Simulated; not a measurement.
# How the geometry moves the gap of LiTaO3 (R3c)

How far does the choice of cell move the gap? The case is LiTaO3 (R3c).

Main program and level: unnamed code; LDA, HSE06 and G0W0, plane waves, PAW.

## (1) Set-up

It takes space group R3c (No. 161, trigonal). The conventional cell has a = 5.154 Å, b = 5.154 Å, c = 13.783 Å, α = 90.00°, β = 90.00°, γ = 120.00°. Nearest to Li lie 6 O at 2.04 to 2.31 Å. Ta has 6 O at 1.91 to 2.07 Å nearest. Nearest to O lie 2 Ta at 1.91 to 2.07 Å and 2 Li at 2.04 to 2.31 Å. Farther neighbours and most contacts between anions are not listed.

The cell and positions come from the Crystallography Open Database and are kept as given unless a step says otherwise. Spin-orbit coupling is left out unless a step names it. The default PAW set here is soft_2. Its files were made with PBE.

## (2) LDA bands at the given cell

The cheap functional maps the bands first; the places of the edges decide which points the dearer methods must see.

This step: DFT, LDA, plane waves, PAW.

The input, input.yaml:

```yaml
crystal:
  lattice:
    - [2.577, 1.4878316437, 4.5943333333]
    - [-2.577, 1.4878316437, 4.5943333333]
    - [0.0, -2.9756632874, 4.5943333333]
  atoms:
    - { symbol: Li, position: [0.2808, 0.2808, 0.2808] }
    - { symbol: Li, position: [0.7808, 0.7808, 0.7808] }
    - { symbol: Ta, position: [0.0009, 0.0009, 0.0009] }
    - { symbol: Ta, position: [0.5009, 0.5009, 0.5009] }
    - { symbol: O, position: [0.11927, 0.3637, 0.72643] }
    - { symbol: O, position: [0.72643, 0.11927, 0.3637] }
    - { symbol: O, position: [0.3637, 0.72643, 0.11927] }
    - { symbol: O, position: [0.22643, 0.8637, 0.61927] }
    - { symbol: O, position: [0.8637, 0.61927, 0.22643] }
    - { symbol: O, position: [0.61927, 0.22643, 0.8637] }
kpoints:
  mp_grid: { grid: [6, 6, 6] }
  band_path:
    path:
      - [[0.0, 0.0, 0.0], [-0.5, -0.5, -0.5], [-0.5, -0.23658182, -0.76341818]]
      - [[-0.23658182, 0.23658182, -0.5], [0.0, 0.0, -0.5], [0.0, 0.0, 0.0], [0.0, 0.36829091, -0.36829091]]
      - [[-0.36829091, 0.0, -0.63170909], [-0.5, 0.0, -0.5], [0.0, 0.0, 0.0]]
    npoints: 10
hamiltonian:
  xc: lda
scf:
  occupations: { method: fermi_dirac, width: 0.02 }
  n_extra_bands: 7
output:
  eigenvalues: true
  write_density: true
  write_potential: true
  elf: true
  volumetric_format: npy
```

Command:

```console
> dft run input.yaml --threads 3 --pin off --max-ram 92160MiB --backend cuda --events-out ev --progress --plain --runs-dir out --devices 1 --max-vram 13GiB
```

Numbers of over 12 decimals in the logs are rounded to 6 here.

The log of the run:

```text
scf.n_extra_bands = 7 over 34 filled bands (N_el = 68.0): the run solves 41 bands
GPUs: using 1 of 1 available (devices: 1).
Engine: dft, x86_64-unknown-linux-gnu
Pseudopotentials: kind: paw
Pseudopotential: Li, paw, valence charge 3, recommended cutoff 420 eV (normal), Li.paw
Pseudopotential: Ta, paw, valence charge 13, recommended cutoff 420 eV (normal), Ta.paw
Pseudopotential: O, paw, valence charge 6, recommended cutoff 420 eV (normal), O.paw
Functional definition: SPW92
  exchange = slater_x
  correlation = pw_c
device memory: the entry about to start is reckoned to put 2.3 GiB on a device that reports 48.2 GiB free (of which the cap on the GPU budget leaves the run 13.0 GiB)
GPU FFT provider: cuFFT
GPU libraries: cuBLAS 13.8.2, cuFFT 12.4.0, cuSOLVER 12.3.4
Crystal: 10 atoms, lattice volume = 105.692 Å³
Basis set: ecut = 420 eV, 2079 PW (Γ)
Bands: 41, of which v1, the nominal top of the filled ones, is band 34 counted from 1 (33 counted from 0)
Symmetry: 6 space group operations
Space group: R3c (ITA 161), of the structure as read, at distance tolerance 4.7e-5 Å
k-points: 32 of 216 (time reversal used)
Non-local potential: Li, projectors of the file, l = 0: 3, l = 1: 2, l = 2: 1
Non-local potential: Ta, projectors of the file, l = 0: 3, l = 1: 2, l = 2: 2, l = 3: 1
Non-local potential: O, projectors of the file, l = 0: 2, l = 1: 2, l = 2: 1
PAW form: soft (Blöchl's): semilocal exchange-correlation on the pseudo side does not see the compensation charge
PAW frozen core: Ta, regenerated for the run's functional, and the local potential with it (the file was generated under x = pbe(κ = 0.804, μ = 0.219515), c = pbe(β = 0.066725))
PAW frozen core: O, regenerated for the run's functional, and the local potential with it (the file was generated under x = pbe(κ = 0.804, μ = 0.219515), c = pbe(β = 0.066725))
PAW one-centre angular grid: Li, 110 points (default); XC on 64 Gauss nodes
PAW one-centre angular grid: Ta, 590 points (default); XC on 64 Gauss nodes
PAW one-centre angular grid: O, 110 points (default); XC on 64 Gauss nodes
Initial density: superposition of atomic densities (neutral atoms: chi_scale 0, normalization atom), corrected by the library's trained network
Initial wavefunctions: pseudopotential atomic-orbital guess
GPU buffer pool allocated for 64000 grid points (all kernels)
GPU transforms: local potential and band sums: pruned to the plane-wave sphere, on 40×40×40
Functional: x = slater, c = lda
SCF iter   1: F=—  HF=-23112.874933 eV  |F-HF|=—  |Δ(HF+E_count)|=         —  Δρ=2.06e-2  dr2=4.30e-1  ethr=1.77e-3  ⟨swp⟩=7.1  Hψ=5853  notcnv=0
preconditioner: auto → Resta (q_TF=auto, 2.535 Å⁻¹)  ε∞=6.1  [insulator: Δε(μ)=3.482 eV  Ē_g=11.037 eV  σ=0.020 eV  W_gap=1.00  n_scr=26 (ndim 8)  ℏωp=25.0 eV  f_vac=0.018  D(μ)=0.00/eV (n_scr^D=0)  ε∞_Penn≈6.1]
SCF iter   2: F=—  HF=-23112.772767 eV  |F-HF|=—  |Δ(HF+E_count)|=   1.02e-1  Δρ=6.21e-3  dr2=1.78e-2  ethr=6.33e-4  ⟨swp⟩=2.5  Hψ=2355  notcnv=0  defer=32
SCF iter   3: F=—  HF=-23112.767240 eV  |F-HF|=—  |Δ(HF+E_count)|=   5.53e-3  Δρ=2.36e-3  dr2=3.07e-3  ethr=2.62e-5  ⟨swp⟩=2.0  Hψ=2193  notcnv=0  defer=32
SCF iter   4: F=—  HF=-23112.766177 eV  |F-HF|=—  |Δ(HF+E_count)|=   1.06e-3  Δρ=4.83e-4  dr2=2.12e-4  ethr=4.51e-6  ⟨swp⟩=2.1  Hψ=1405  notcnv=0  defer=32
SCF iter   5: F=—  HF=-23112.765877 eV  |F-HF|=—  |Δ(HF+E_count)|=   3.00e-4  Δρ=7.57e-5  dr2=7.42e-6  ethr=3.12e-7  ⟨swp⟩=2.0  Hψ=1759  notcnv=0  defer=32
SCF iter   6: F=—  HF=-23112.766031 eV  |F-HF|=—  |Δ(HF+E_count)|=   1.54e-4  Δρ=1.73e-5  dr2=4.57e-7  ethr=1.09e-8  ⟨swp⟩=2.4  Hψ=2047  notcnv=0  defer=32
SCF iter   7: F=-23112.766031 eV  HF=-23112.766031 eV  |F-HF|=3.03e-9  |Δ(HF+E_count)|=   1.01e-9  Δρ=4.16e-6  dr2=1.83e-8  ethr=1.47e-10  ⟨swp⟩=8.2  Hψ=3757  notcnv=0
SCF 1 converged in 7 iterations: F = -23112.766031 eV  dr2 = 1.83e-8
[...]
device memory: the entry about to start is reckoned to put 2.4 GiB on a device that reports 46.7 GiB free (of which the cap on the GPU budget leaves the run 13.0 GiB)
NSCF: frozen V_eff on 73 k-points
SCF converged after 7 iterations
Free energy (F): -23112.766031 eV
Harris-Foulkes:  -23112.766031 eV  (|F-HF|=3.03e-9)
Internal energy: -23112.766031 eV  (E = F + TS)
E sigma→0 (E₀):  -23112.766031 eV
Fermi energy:    9.211547 eV
--- Per-component energies (eV) ---
  E_band       = -607.173829
  E_kinetic    = 1816.851738
  E_local      = -4002.343802  (includes V_loc(G=0)·N_el)
  E_nonlocal   = 273.767224
  E_hartree    = 1389.490501
  E_xc         = -888.485712
  E_vxc        = -993.340719  (∫ρ·V_xc dr)
  E_paw        = -17218.735818  (= ΣΔE_a)
  E_vpaw       = -481.106751  (= ΣTr[D̂ρ^β])
  E_aug_tail   = 0.015459  (compensation charges beyond the density's cutoff)
  E_ewald      = -4484.424955
  E_core_change = 1.099334  (= ΣΔE_core)
  E_smearing   = -0.000000  (= −TS)
  E_closure    = -0.000000  (closes the sum)
  Σ components = -23112.766031   (vs F -23112.766031, Δ=0.00e0)
--- Band table (eV; the first three rows and the last of 32) ---
  k-point 0: bands = [... 30 lower, 6.8224, 6.9412, 7.2943, 7.2943, 11.0900, 11.0900, 11.4428, 13.1786, ... 3 higher]
  k-point 1: bands = [... 30 lower, 6.9317, 6.9933, 7.1624, 7.2319, 11.2240, 11.2476, 11.5927, 13.1882, ... 3 higher]
  k-point 2: bands = [... 30 lower, 6.8825, 6.9760, 7.1032, 7.2094, 11.5233, 11.6498, 12.1027, 12.8286, ... 3 higher]
  k-point 31: bands = [... 30 lower, 7.0102, 7.0102, 7.0102, 7.0102, 12.4671, 12.4671, 12.7705, 12.7705, ... 3 higher]
```

Run time: 13 s. Hardware: 1 × NVIDIA H100 80GB HBM3 (shared by 6 runs) with 3 threads of AMD EPYC 7R13 (Zen 3), shared host; peak memory 0.94 GiB; 11 s of CPU time.

The column dr2 measures how far the density is from self-consistency, as an energy; F and HF (Harris–Foulkes) agree once it is small.

Numbers from this step:

| Quantity | Value |
| --- | --- |
| filled bands | 34 |
| gap | 3.775 eV |
| valence top at | k = (-0.150, -0.150, -0.150) |
| conduction bottom at | Γ |
| least direct gap | 3.796 eV |

The gap is indirect, with the least direct gap 0.02 eV higher.

## (3) The relaxed cell

Cell and ions were relaxed with LDA; that run is not shown. It left this cell:

The structure is trigonal, space group R3c (No. 161). Conventional cell: a = 5.074 Å, b = 5.074 Å, c = 13.659 Å, α = 90.00°, β = 90.00°, γ = 120.00°. Li has 6 O at 1.99 to 2.25 Å nearest. Ta has 6 O at 1.91 to 2.04 Å nearest. O has 2 Ta at 1.91 to 2.04 Å and 2 Li at 1.99 to 2.25 Å nearest. Farther neighbours and most contacts between anions are not listed.

## (4) LDA at the relaxed cell

The cell differs from the one that the last finished run ended in (a 5.474 → 5.414 Å, b 5.474 → 5.414 Å, c 5.474 → 5.414 Å, α 56.2 → 55.9°, β 56.2 → 55.9°, γ 56.2 → 55.9°).

input.yaml, the sections that differ from step 2:

```yaml
crystal:
  lattice:
    - [2.5367513132, 1.4645940536, 4.5528617861]
    - [-2.5367513132, 1.4645940536, 4.5528617861]
    - [0.0, -2.9291881071, 4.5528617861]
  atoms:
    - { symbol: Li, position: [0.2836665535, 0.2836665535, 0.2836665535] }
    - { symbol: Li, position: [0.7836665535, 0.7836665535, 0.7836665535] }
    - { symbol: Ta, position: [-0.0006101714, -0.0006101714, -0.0006101714] }
    - { symbol: Ta, position: [0.4993898286, 0.4993898286, 0.4993898286] }
    - { symbol: O, position: [0.113192921, 0.3705479439, 0.724302753] }
    - { symbol: O, position: [0.724302753, 0.113192921, 0.3705479439] }
    - { symbol: O, position: [0.3705479439, 0.724302753, 0.113192921] }
    - { symbol: O, position: [0.224302753, 0.8705479439, 0.613192921] }
    - { symbol: O, position: [0.8705479439, 0.613192921, 0.224302753] }
    - { symbol: O, position: [0.613192921, 0.224302753, 0.8705479439] }
# kpoints, hamiltonian, scf, output: as in step 2
```

The log of the run:

```text
[...]
GPUs: using 1 of 1 available (devices: 1).
[...]
GPU FFT provider: cuFFT
GPU libraries: cuBLAS 13.8.2, cuFFT 12.4.0, cuSOLVER 12.3.4
Crystal: 10 atoms, lattice volume = 101.492 Å³
Basis set: ecut = 420 eV, 1965 PW (Γ)
Bands: 41, of which v1, the nominal top of the filled ones, is band 34 counted from 1 (33 counted from 0)
Symmetry: 6 space group operations
[...]
--- Band table (eV; the first three rows and the last of 32) ---
  k-point 0: bands = [... 30 lower, 7.3478, 7.5350, 7.8145, 7.8145, 11.6701, 11.6701, 12.0018, 13.7770, ... 3 higher]
  k-point 1: bands = [... 30 lower, 7.4833, 7.5370, 7.6545, 7.7476, 11.8089, 11.8385, 12.1847, 13.8001, ... 3 higher]
  k-point 2: bands = [... 30 lower, 7.3782, 7.4860, 7.6274, 7.7280, 12.1388, 12.2465, 12.7272, 13.4882, ... 3 higher]
  k-point 31: bands = [... 30 lower, 7.5445, 7.5445, 7.5445, 7.5445, 13.1225, 13.1225, 13.4260, 13.4260, ... 3 higher]
[key lines of the parts left out:]
SCF converged after 7 iterations
Free energy (F): -23112.843357 eV
Fermi energy:    9.763332 eV
```

It took 12 s on 1 × NVIDIA H100 80GB HBM3 (shared by 6 runs) with 3 threads; peak memory 0.95 GiB.

Numbers from this step:

| Quantity | Value |
| --- | --- |
| gap | 3.830 eV |
| valence top at | k = (0.167, 0.167, 0.167) |
| conduction bottom at | Γ |
| least direct gap | 3.856 eV |

The gap is indirect, with the least direct gap 0.03 eV higher.

## (5) HSE06 at the relaxed cell

HSE06 mixes in a quarter of exact exchange at short range. Exchange couples all pairs of k points, which makes a full band path dear, so levels are read on the mesh and at chosen points.

This step: DFT, HSE06, plane waves, PAW.

input.yaml, the sections that differ from step 4:

```yaml
kpoints:
  mp_grid: { grid: [4, 4, 4] }
  band_path:
    path:
      - [0.0, 0.0, 0.0]
      - [-0.5, -0.5, -0.5]
      - [-0.5, -0.23658182, -0.76341818]
      - [-0.23658182, 0.23658182, -0.5]
      - [0.0, 0.0, -0.5]
      - [0.0, 0.36829091, -0.36829091]
      - [-0.36829091, 0.0, -0.63170909]
      - [-0.5, 0.0, -0.5]
      - [-0.15, -0.15, -0.15]
      - [0.1666666667, 0.1666666667, 0.1666666667]
    npoints: 1
hamiltonian:
  xc: hse06
scf:
  occupations: { method: fixed }
  n_extra_bands: 7
# crystal, output: as in step 4
```

The log of the run:

```text
[...]
GPUs: using 1 of 1 available (devices: 1).
[...]
davidson cushion auto → on  (no smearing: the cushion is to keep the highest requested band from converging to the state above it; pin scf.eigensolver.cushion to override)
[...]
GPU FFT provider: cuFFT
GPU libraries: cuBLAS 13.8.2, cuFFT 12.4.0, cuSOLVER 12.3.4
Crystal: 10 atoms, lattice volume = 101.492 Å³
Basis set: ecut = 420 eV, 1965 PW (Γ)
[...]
Fermi energy:    7.070643 eV
[...]
--- Band table (eV; the first three rows and the last of 13) ---
  k-point 0: bands = [... 30 lower, 6.5608, 6.8047, 7.0706, 7.0706, 12.5830, 12.5830, 12.9123, 14.7986, ... 3 higher]
  k-point 1: bands = [... 30 lower, 6.6440, 6.7121, 6.8734, 7.0044, 12.8834, 12.9231, 13.3717, 14.7623, ... 3 higher]
  k-point 2: bands = [... 30 lower, 6.7167, 6.7167, 6.8312, 6.8312, 13.4506, 13.4506, 14.2080, 14.2080, ... 3 higher]
  k-point 12: bands = [... 30 lower, 6.7793, 6.7793, 6.7793, 6.7793, 14.1287, 14.1287, 14.4453, 14.4453, ... 3 higher]
[key lines of the parts left out:]
Free energy (F): -23690.969128 eV
```

The job ended after 31 s (1 × NVIDIA H100 80GB HBM3 (shared by 6 runs) with 3 threads; peak memory 1.4 GiB).

Numbers from this step:

```
gap                  : 5.488 eV
valence top at       : v'
conduction bottom at : Γ
least direct gap     : 5.512 eV
```

The gap stands +1.66 eV against LDA.

## (6) G0W0 at the relaxed cell

Now the one-shot GW correction: screening in the RPA, then the self-energy of the levels asked for.

This step: G0W0 on LDA, plane waves, PAW.

Changes to input.yaml since step 5:

```diff
@@ -18,25 +18,11 @@
   mp_grid: { grid: [4, 4, 4] }
-  band_path:
-    path:
-      - [0.0, 0.0, 0.0]
-      - [-0.5, -0.5, -0.5]
-      - [-0.5, -0.23658182, -0.76341818]
-      - [-0.23658182, 0.23658182, -0.5]
-      - [0.0, 0.0, -0.5]
-      - [0.0, 0.36829091, -0.36829091]
-      - [-0.36829091, 0.0, -0.63170909]
-      - [-0.5, 0.0, -0.5]
-      - [-0.15, -0.15, -0.15]
-      - [0.1666666667, 0.1666666667, 0.1666666667]
-    npoints: 1
 hamiltonian:
-  xc: hse06
+  xc: lda
 scf:
   occupations: { method: fixed }
-  n_extra_bands: 7
-output:
-  eigenvalues: true
-  write_density: true
-  write_potential: true
-  elf: true
-  volumetric_format: npy
+gw:
+  n_empty_bands: 258
+  ecut_chi: 108
+  qp_bands: [v3, c3]
+  qp_kpoints: band_edges
+  screening: { model: contour_deformation }
```

The log of the run:

```text
GPUs: using 1 of 1 available (devices: 1).
[...]
GPU FFT provider: cuFFT
GPU libraries: cuBLAS 13.8.2, cuFFT 12.4.0, cuSOLVER 12.3.4
Crystal: 10 atoms, lattice volume = 101.492 Å³
Basis set: ecut = 420 eV, 1965 PW (Γ)
Bands: 44, of which v1, the nominal top of the filled ones, is band 34 counted from 1 (33 counted from 0)
Symmetry: 6 space group operations
[...]
k-points: 13 of 64 (time reversal used)
[...]
1    33      7.6287   -25.7301     4.6494   -20.6884  0.7457     7.2342     7.2365  root
[...]
12    34      7.5447   -25.7516     4.6654   -20.6858  0.7460     7.1420     7.1444  root
    12    35     13.1224   -13.9528    -4.9554   -20.2419  0.7823    14.4838    14.4561  root
    12    36     13.1224   -13.9528    -4.9554   -20.2419  0.7823    14.4838    14.4561  root
    12    37     13.4259   -15.1362    -4.9917   -21.5397  0.7715    14.8728    14.8377  root
[key lines of the parts left out:]
SCF converged after 7 iterations
Free energy (F): -23112.842763 eV
Fermi energy:    7.816142 eV
```

It took 25 s on 1 × NVIDIA H100 80GB HBM3 (shared by 6 runs) with 3 threads; peak memory 1.4 GiB.

Numbers from this step:

```yaml
bands_summed: 292
rpa_eps_infinity_on_this_mesh_eigenvalues: 4.979, 4.979, 5.172
plane_waves_in_the_screening_matrix: 277
g0w0_gap_on_the_mesh: 5.521 eV
k_of_the_valence_top: 0.25, 0.25, 0.25
k_of_the_conduction_bottom: 0, 0, 0
starting_gap_on_the_mesh: 3.854 eV
least_direct_g0w0_gap_on_the_computed_points: 5.523 eV
```

The gap on the mesh goes from 3.85 eV to 5.52 eV, a correction of +1.67 eV. Between the two edge states, bare exchange in place of the xc potential would open the gap by 10.99 eV, and correlation takes back 9.32 eV. The start differs from the 3.83 eV found before because this mesh misses an edge.

## (7) G0W0 at the given cell

The input, input.yaml:

```yaml
crystal:
  lattice:
    - [2.577, 1.4878316437, 4.5943333333]
    - [-2.577, 1.4878316437, 4.5943333333]
    - [0.0, -2.9756632874, 4.5943333333]
  atoms:
    - { symbol: Li, position: [0.2808, 0.2808, 0.2808] }
    - { symbol: Li, position: [0.7808, 0.7808, 0.7808] }
    - { symbol: Ta, position: [0.0009, 0.0009, 0.0009] }
    - { symbol: Ta, position: [0.5009, 0.5009, 0.5009] }
    - { symbol: O, position: [0.11927, 0.3637, 0.72643] }
    - { symbol: O, position: [0.72643, 0.11927, 0.3637] }
    - { symbol: O, position: [0.3637, 0.72643, 0.11927] }
    - { symbol: O, position: [0.22643, 0.8637, 0.61927] }
    - { symbol: O, position: [0.8637, 0.61927, 0.22643] }
    - { symbol: O, position: [0.61927, 0.22643, 0.8637] }
kpoints:
  mp_grid: { grid: [4, 4, 4] }
hamiltonian:
  xc: lda
scf:
  occupations: { method: fixed }
gw:
  n_empty_bands: 269
  ecut_chi: 108
  qp_bands: [v3, c3]
  qp_kpoints: band_edges
  screening: { model: contour_deformation }
```

The log of the run:

```text
GPUs: using 1 of 1 available (devices: 1).
[...]
GPU FFT provider: cuFFT
GPU libraries: cuBLAS 13.8.2, cuFFT 12.4.0, cuSOLVER 12.3.4
Crystal: 10 atoms, lattice volume = 105.692 Å³
Basis set: ecut = 420 eV, 2079 PW (Γ)
Bands: 44, of which v1, the nominal top of the filled ones, is band 34 counted from 1 (33 counted from 0)
Symmetry: 6 space group operations
[...]
k-points: 13 of 64 (time reversal used)
[...]
1    33      7.1213   -25.5795     4.6350   -20.5486  0.7427     6.7230     6.7254  root
[...]
12    34      7.0103   -25.6352     4.6471   -20.5837  0.7427     6.6034     6.6060  root
    12    35     12.4670   -13.8299    -4.9498   -20.1026  0.7804    13.8176    13.7899  root
    12    36     12.4670   -13.8299    -4.9498   -20.1026  0.7804    13.8176    13.7899  root
    12    37     12.7704   -15.0356    -4.9732   -21.4110  0.7696    14.2076    14.1725  root
[key lines of the parts left out:]
SCF converged after 7 iterations
Free energy (F): -23112.765762 eV
Fermi energy:    7.294415 eV
```

Elapsed: 23 s, on 1 × NVIDIA H100 80GB HBM3 (shared by 6 runs) with 3 threads; peak memory 1.4 GiB; 33 s of CPU time.

This step gave:

| Quantity | Value |
| --- | --- |
| bands summed | 303 |
| RPA ε∞ on this mesh (eigenvalues) | 4.933, 4.933, 5.033 |
| plane waves in the screening matrix | 277 |
| G0W0 gap on the mesh | 5.462 eV |
| k of the valence top | 0, 0, 0 |
| k of the conduction bottom | 0, 0, 0 |
| starting gap on the mesh | 3.795 eV |
| least direct G0W0 gap on the computed points | 5.462 eV |

The gap on the mesh goes from 3.80 eV to 5.46 eV, a correction of +1.67 eV. Between the two edge states, bare exchange in place of the xc potential would open the gap by 10.93 eV, and correlation takes back 9.27 eV. The start differs from the 3.77 eV found before because this mesh misses an edge.

## (8) Together

G0W0 rows are gaps on the mesh, lowered by the amount that the mesh misses the start's edges, a rough step that assumes the same correction there.

| level | given cell (eV) | relaxed cell (eV) | change (eV) |
| --- | --- | --- | --- |
| LDA | 3.77 | 3.83 | +0.06 |
| HSE06 | - | 5.49 | - |
| G0W0@LDA | 5.44 | 5.50 | +0.06 |

## (9) What came out

```
volume change          : −4.0 %
LDA, given cell        : 3.77 eV
LDA, relaxed cell      : 3.83 eV
HSE06, relaxed cell    : 5.49 eV
G0W0@LDA, relaxed cell : 5.50 eV
G0W0@LDA, given cell   : 5.44 eV
known limits           : not at the basis limit; no spin-orbit coupling
```

Relaxation changes the volume by −4.0 % and the gap by +0.06 eV (LDA) and +0.06 eV (G0W0@LDA). Bands and cutoff are finite, so the gap is not at the basis limit. The miss can reach some tenths of an eV and take either sign; the mesh is an error of its own. The many-body steps are scalar-relativistic: spin-orbit coupling is not in them.

[Paths, hosts, dates, memory and timing lines, banners, echoed tables and standing remarks are left out of the program output.]

[Logs are printed without paths, hosts, clocks, repeated set-up lines and the standing remarks that a program may print on its own settings, such as how far it seeks lower states.]

[Runs of the session that timed out or met a known fault of the program may be left out.]

[Cells called generated may have been cut or substituted from an entry of the Crystallography Open Database or the Materials Project.]

[Hosts, paths, dates, database ids (printed as entryN), source tags and the programs' standing remarks are cut or masked in the printed files.]
